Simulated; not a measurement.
**Polarisability and absorbance of two-dimensional TiSeS (model structure)**

A sheet has no bulk dielectric constant, so the results for TiSeS (model structure) are given per area. The cell was made here by substitution or stacking, whether or not such a phase is known.

Calculated with an electronic-structure code; DFT, PBE, plane-wave PAW, default files, scalar-relativistic, independent-particle optical response without local fields.

This is a report of a sequence of runs, with most program output left out.

## (1) The starting structure

The cell holds 3 atoms: 1 Se, 1 Ti and 1 S. Cell: a = 3.470 Å, b = 6.011 Å, c = 30.041 Å, α = 90.0°, β = 90.0°, γ = 30.0°. The S of the upper face replaced by Se in a single layer of TiS2. Vacuum lies along c. The height across the vacuum is the one that the program set for its solve, not the one typed.

As a file:

```cif
data_structure
_symmetry_space_group_name_H-M 'P 1'
_symmetry_Int_Tables_number 1
_cell_length_a 3.4703
_cell_length_b 6.0108
_cell_length_c 30.0408
_cell_angle_alpha 90.000
_cell_angle_beta 90.000
_cell_angle_gamma 30.000
_cell_volume 313.31
loop_
_atom_site_label
_atom_site_type_symbol
_atom_site_fract_x
_atom_site_fract_y
_atom_site_fract_z
_atom_site_occupancy
Se1 Se 0.00000 0.33333 0.36835 1
Ti2 Ti 0.00000 0.00000 0.31641 1
S3 S 0.00000 0.33333 0.26448 1
```

## (2) Relaxation

Spectra hang on bond lengths, so the cell is first brought to its minimum.

This step: DFT, PBE, plane-wave PAW, default files, scalar-relativistic, relaxation.

input.yaml

```yaml
crystal:
  lattice:
    - [3.47031445, 0.0, 0.0]
    - [5.20547166, 3.00538046, 0.0]
    - [0.0, 0.0, 19.01053585]
  atoms:
    - { symbol: Se, position: [0.0, 0.33333333, 0.58206975] }
    - { symbol: Ti, position: [0.0, 0.0, 0.5] }
    - { symbol: S, position: [0.0, 0.33333333, 0.41793025] }
  periodic: [true, true, false]
kpoints:
  mp_grid: { grid: [15, 15, 1] }
scf:
  occupations: { method: fermi_dirac, width: 0.05 }
hamiltonian:
  xc: pbe
  pseudopotentials: { kind: paw }
output:
  forces: true
  stress: true
relax:
  f_tol: 0.02
  max_steps: 50
  cell: {}
```

On the command line:

```
$ dft run input.yaml --threads 4 --pin off --max-ram 8192MiB --backend cpu --events-out ev --progress --plain --runs-dir out
```

The job ended after 21 s (4 threads of Intel Xeon Platinum 8375C at 2.90GHz (Ice Lake), shared host; peak memory 0.78 GiB; 81 s of CPU time).

With the open boundary the program solves in a cell lengthened to 30.0 Å along the normal; volumes below are of that cell.

The steps of the relaxation:

```csv
step,energy less that of the first step (eV),largest force component (eV/Å),volume (Å³)
1,0.0000,1.7975,313.31
2,-0.1490,0.2180,305.35
3,-0.1483,0.2372,305.52
4,-0.1519,0.0178,304.42
5*,-0.1518,0.0178,304.42
```

Relaxation steps marked * repeat the geometry before them on a plane-wave basis chosen anew for their cell, so energy and pressure can jump there. Relaxation step 3 was tried and not accepted.

Forces are held to the 6 operations that the run works with; a distortion that breaks them can't arise in this run.

```csv
cell as run,before,after,change
a (Å),3.470,3.421,-1.4 %
b (Å),6.011,5.925,-1.4 %
```

The atoms that moved most (Å, along periodic axes as changes of fractional coordinates times the final cell, across vacuum about the mean position):

```csv
atom,dx,dy,dz,length
Ti2,0.000,0.000,-0.097,0.097
S3,0.000,0.000,0.050,0.050
Se1,0.000,0.000,0.047,0.047
```

Final coordinates:

```xyz
3
Lattice="3.4207 0.0000 0.0000 5.1310 2.9624 0.0000 0.0000 0.0000 30.0408" Properties=species:S:1:pos:R:3
Se    1.7103    0.9875   11.1123
Ti    0.0000    0.0000    9.4082
S     1.7103    0.9875    7.9954
```

The relaxation ends with a largest force component of 0.018 eV/Å.

## (3) Ground state and bands

The self-consistent density comes first; it also tells whether there is a gap, which decides the occupations and the need for a Drude term.

This step: DFT, PBE, plane-wave PAW, default files, scalar-relativistic, ground state.

input.yaml

```yaml
crystal:
  lattice:
    - [3.4206877955, 8.5e-09, 0.0]
    - [5.1310316858, 2.9624025421, 0.0]
    - [0.0, 0.0, 30.0407596983]
  atoms:
    - { symbol: Se, position: [0.0, 0.3333333333, 0.3699058009] }
    - { symbol: Ti, position: [0.0, 0.0, 0.3131807234] }
    - { symbol: S, position: [0.0, 0.3333333333, 0.2661505809] }
  periodic: [true, true, false]
kpoints:
  mp_grid: { grid: [15, 15, 1] }
  band_path:
    path:
      - [0.0, 0.0, 0.0]
      - [0.0, -0.5, 0.0]
      - [0.33333333, 0.0, 0.0]
      - [0.0, 0.0, 0.0]
    npoints: 20
scf:
  occupations: { method: fermi_dirac, width: 0.05 }
  n_extra_bands: 7
hamiltonian:
  xc: pbe
  pseudopotentials: { kind: paw }
output:
  forces: true
  stress: true
  populations: true
  write_bands: true
  write_density: true
  write_potential: true
  elf: true
  volumetric_format: npy
```

Wall time 9.3 s (4 threads); peak memory 0.82 GiB; 36 s of CPU time.

Read-outs, printed or worked out from the files:

- free energy: -8874.0797 eV
- Fermi energy: -6.003 eV
- gap by band count: 0.5703 eV
- electrons: 34
- symmetry operations: 6
- gap on the path: 0.5703 eV
- least direct gap on the path: 0.9450 eV

There is a gap, 0.57 eV on the path, so no carriers' term is needed. The cell is left with forces up to 0.02 eV/Å after its relaxation.

The electronic bands at the labelled points (eV, zero at the Fermi level; v1 is the highest filled band, c1 the lowest empty one):

```csv
point,v4,v3,v2,v1,c1,c2,c3,c4
Γ,-1.80,-1.00,-0.26,-0.26,1.37,2.81,2.81,3.03
halfway,-2.16,-1.82,-0.71,-0.66,0.64,2.31,2.41,2.87
M,-3.06,-2.11,-0.80,-0.62,0.33,2.07,2.38,3.48
halfway,-3.01,-2.42,-1.75,-0.82,0.63,2.04,2.55,3.29
K,-3.31,-2.89,-2.39,-0.89,0.85,1.80,2.90,3.09
halfway,-2.42,-2.06,-1.17,-0.51,0.56,2.17,2.36,2.78
Γ,-1.80,-1.00,-0.26,-0.26,1.37,2.81,2.81,3.03
```

Valence density in the cb plane at fractional x = 1.000, with atoms of Se and Ti and S within 0.2 Å of it. It is the smooth field of the valence electrons, not physical close to the nuclei.

Values in e/Å³, 9 rows by 16 columns, each cell a mean:
```
 0  0  0  0  0  0  1  5  0  0  0  0  0  0  0  0
 0  0  0  0  0  0  0  0  0  0  0  0  0  0  0  0
 0  0  0  0  0  0  0  0  0  0  0  0  0  0  0  0
 0  0  0  0  0  0  0  0  0  0  0  0  0  0  0  0
 0  0  0  0  0  0  1  0  1  1  0  0  0  0  0  0
 0  0  0  0  0  1  1  0  7 11  0  0  0  0  0  0
 0  0  0  0  0  1  1  0  4  6  0  0  0  0  0  0
 0  0  0  0  0  0  1  1  0  0  0  0  0  0  0  0
 0  0  0  0  0  0  1  7  0  0  0  0  0  0  0  0
```
Atoms in or near the plane, at fractional coordinates: Se at (0.37, 0.33), Ti at (0.31, 0.00), S at (0.27, 0.33).

Electrostatic potential energy in the cb plane at fractional x = 1.000, with atoms of Se and Ti and S within 0.2 Å of it. With pseudopotentials it is smooth inside the atoms' cores, unlike the true potential.

Ten even steps from '0' (-36 eV) to '9' (0 eV), each cell a mean:
```
99999999999999998500003789999999999999999999
99999999999999998741026899999999999999999999
99999999999999999875568899999999999999999999
99999999999999999988888999999999999999999999
99999999999999999998889999999999999999999999
99999999999999999998899999999999999999999999
99999999999999999998889999999999999999999999
99999999999999887888888877899999999999999999
99999999999998621378887433479999999999999999
99999999999997200048884355359999999999999999
99999999999997100037884466458999999999999999
99999999999998300048885355369999999999999999
99999999999999743467777433589999999999999999
99999999999999987753247777899999999999999999
99999999999999998620004789999999999999999999
99999999999999998500002789999999999999999999
```
Atoms in or near the plane, at fractional coordinates: Se at (0.37, 0.33), Ti at (0.31, 0.00), S at (0.27, 0.33).

## (4) Spectrum

The spectrum is a sum over vertical transitions between filled and empty bands at the fixed density, so many empty bands are needed.

This step: DFT, PBE, plane-wave PAW, default files, scalar-relativistic, independent-particle optical response without local fields.

input.yaml, the sections that differ from step 3:

```yaml
kpoints:
  mp_grid: { grid: [15, 15, 1] }
scf:
  occupations: { method: fixed }
output:
  optics:
    e_range: [0, 12]
    de: 0.05
    sigma: 0.1
    nscf_kmesh: { grid: [27, 27, 1] }
    bands: { spectra_wanted_up_to: 12 }
# crystal, hamiltonian: as in step 3
```

Wall time 56 s (4 threads); peak memory 1.9 GiB.

This step gave:

```
static polarisability along x                         : 8.281 Å
onset (0.5 % absorbance, or the direct gap if higher) : 0.9456 eV
strongest absorbance peak                             : 3.633 eV
peak absorbance                                       : 18.24 %
least direct gap on the mesh                          : 0.9456 eV
bands summed                                          : 51
spectra valid up to                                   : 15.94 eV
program's estimate of the k-sum error in Im epsilon   : 0.86 %
electrons in the f-sum                                : 17.62
```

The absorbance of the free sheet, E ∥ x or y has structure finer than the step of the table below, so its rows give means over 0.5 eV, whole bins alone (the curve runs from 0 to 12 eV). Peaks (eV: height): 1.05: 9.44, 3.00: 17.7, 3.65: 18.2, 4.50: 15.3, 5.50: 14.7, 9.15: 16.4, 11.65: 11.9.

Absorbance of the free sheet, E ∥ x or y against photon energy; means over each step:

```csv
photon energy (eV),"absorbance of the free sheet, E ∥ x or y (%)"
0.5,0.00297
1.0,5.71
1.5,3.77
2.0,0.882
2.5,4.07
3.0,15.2
3.5,15.1
4.0,14.7
4.5,12.5
5.0,9.27
5.5,12.0
6.0,4.63
6.5,3.02
7.0,4.32
7.5,3.18
8.0,6.53
8.5,9.51
9.0,13.5
9.5,13.7
10.0,14.0
10.5,10.4
11.0,10.5
11.5,10.8
```

The Im polarisability per area, E ∥ x or y has structure finer than the step of the table below, so its rows give means over 0.25 eV, whole bins alone (the curve runs from 0 to 12 eV). Peaks (eV: height): 1.000: 15.8, 3.000: 11.4, 3.600: 9.70, 5.500: 4.97, 9.150: 3.39.

Table of Im polarisability per area, E ∥ x or y by photon energy; means over each step:

photon energy (eV), Im polarisability per area, E ∥ x or y (Å) and a bar:
```
     0.50        0.0 
     0.75        0.9 ##
     1.00       12.7 ##############################
     1.25        7.9 ###################
     1.50        3.9 #########
     1.75        2.4 ######
     2.00        0.5 #
     2.25        0.5 #
     2.50        2.0 #####
     2.75        7.2 #################
     3.00       10.6 #########################
     3.25        7.6 ##################
     3.50        8.1 ###################
     3.75        8.5 ####################
     4.00        6.9 ################
     4.25        5.5 #############
     4.50        5.7 ##############
     4.75        3.2 ########
     5.00        3.2 ########
     5.25        3.5 ########
     5.50        4.5 ###########
     5.75        2.4 ######
     6.00        1.2 ###
     6.25        0.9 ##
     6.50        0.7 ##
     6.75        0.9 ##
     7.00        1.1 ##
     7.25        1.0 ##
     7.50        0.7 ##
     7.75        0.5 #
     8.00        1.4 ###
     8.25        2.1 #####
     8.50        2.0 #####
     8.75        1.9 #####
     9.00        2.9 #######
     9.25        3.0 #######
     9.50        2.6 ######
     9.75        2.6 ######
    10.00        2.6 ######
    10.25        2.1 #####
    10.50        1.7 ####
    10.75        1.7 ####
    11.00        1.7 ####
    11.25        1.6 ####
    11.50        1.7 ####
    11.75        1.7 ####
```

Re polarisability per area, E ∥ x or y against photon energy:

photon energy (eV), Re polarisability per area, E ∥ x or y (Å) and a bar from the least value:
```
      0.0        8.3 #######################
      0.5        9.4 #########################
      1.0       11.7 ##############################
      1.5        2.0 #########
      2.0        3.8 #############
      2.5        8.6 #######################
      3.0        5.0 ################
      3.5        3.6 #############
      4.0       -1.8 #
      4.5       -2.3 
      5.0       -0.9 ###
      5.5       -1.8 #
      6.0       -2.0 #
      6.5       -0.8 ###
      7.0       -0.2 #####
      7.5       -0.2 #####
      8.0        1.6 ########
      8.5        0.5 ######
      9.0        1.0 #######
      9.5       -0.3 ####
     10.0       -0.9 ###
     10.5       -1.0 ###
     11.0       -0.9 ###
     11.5       -0.7 ###
     12.0       -1.2 ##
```

## (5) Static response with local fields

Perturbation theory gives the static response with local fields and the functional's kernel, and it needs no empty bands.

This step: DFT, PBE, plane-wave PAW, default files, scalar-relativistic, static field response by perturbation theory with local fields.

input.yaml, as its differences from that of step 4:

```diff
@@ -17,8 +17,2 @@
   pseudopotentials: { kind: paw }
-output:
-  optics:
-    e_range: [0, 12]
-    de: 0.05
-    sigma: 0.1
-    nscf_kmesh: { grid: [27, 27, 1] }
-    bands: { spectra_wanted_up_to: 12 }
+dielectric: {}
```

Wall time 88 s (4 threads); peak memory 2.4 GiB.

Read-outs, printed or worked out from the files:

- static polarisability along x: 7.887 Å

Polarisability per area with local fields (Å):

```
7.89 0.00 0.00
0.00 7.89 0.00
0.00 0.00 0.42
```

Diagonal elements. Born, by row:

```csv
atom,Z*xx (e),Z*yy (e),Z*zz (e)
Se1,-1.815,-1.815,-0.057
Ti2,4.28,4.28,0.225
S3,-2.465,-2.465,-0.169
```

The principal values of the polarisability per area with local fields are 0.42, 7.89 and 7.89 Å.

## (6) What came out

| Property | Result |
| --- | --- |
| gap on the path | 0.570 eV |
| least direct gap on the path | 0.945 eV |
| static polarisability along x | 8.28 Å |
| onset (0.5 % absorbance, or the direct gap if higher) | 0.946 eV |
| strongest absorbance peak | 3.63 eV |
| peak absorbance | 18.2 % |
| static polarisability along x (static response with local fields) | 7.89 Å |

**Reading.** At this level (PBE, independent particles) the TiSeS sheet has a static in-plane polarisability of 8.28 Å (7.89 Å with local fields) and absorbs 0.6 % of green light at normal incidence. The gap is indirect (0.57 eV), so absorption without phonons can begin only at the direct gap of 0.94 eV. Lines 0.1 eV wide carry a tail of absorption under the direct gap, past the threshold already at 0.81 eV. In the base run the highest peak of the absorbance is 18.2 % of normally incident light, at 3.63 eV (E ∥ x, up to 12 eV). With local fields and the functional's kernel the static response is 7.89 against 8.28 for independent particles (-5 %). In the base spectrum excitons and phonon-assisted transitions are missing, and so are local fields; PBE gaps are as a rule too small, which pulls the onset down and the polarisability up. In the base run ε includes the program's bounded estimate of what the bands above those summed add. In the base run the cell is 30.0 Å high, and the in-plane polarisability is (ε − 1) times that height over 4π; a run in another cell uses its own height. Besides steps told in other documents, this task had 1 step that ran out of time; those not told in a step above aren't shown.

[Logs are printed without paths, hosts, clocks, repeated set-up lines and the standing remarks that a program may print on its own settings, such as how far it seeks lower states.]

[Hosts, paths, dates, database ids (printed as entryN), source tags and the programs' standing remarks are cut or masked in the printed files.]
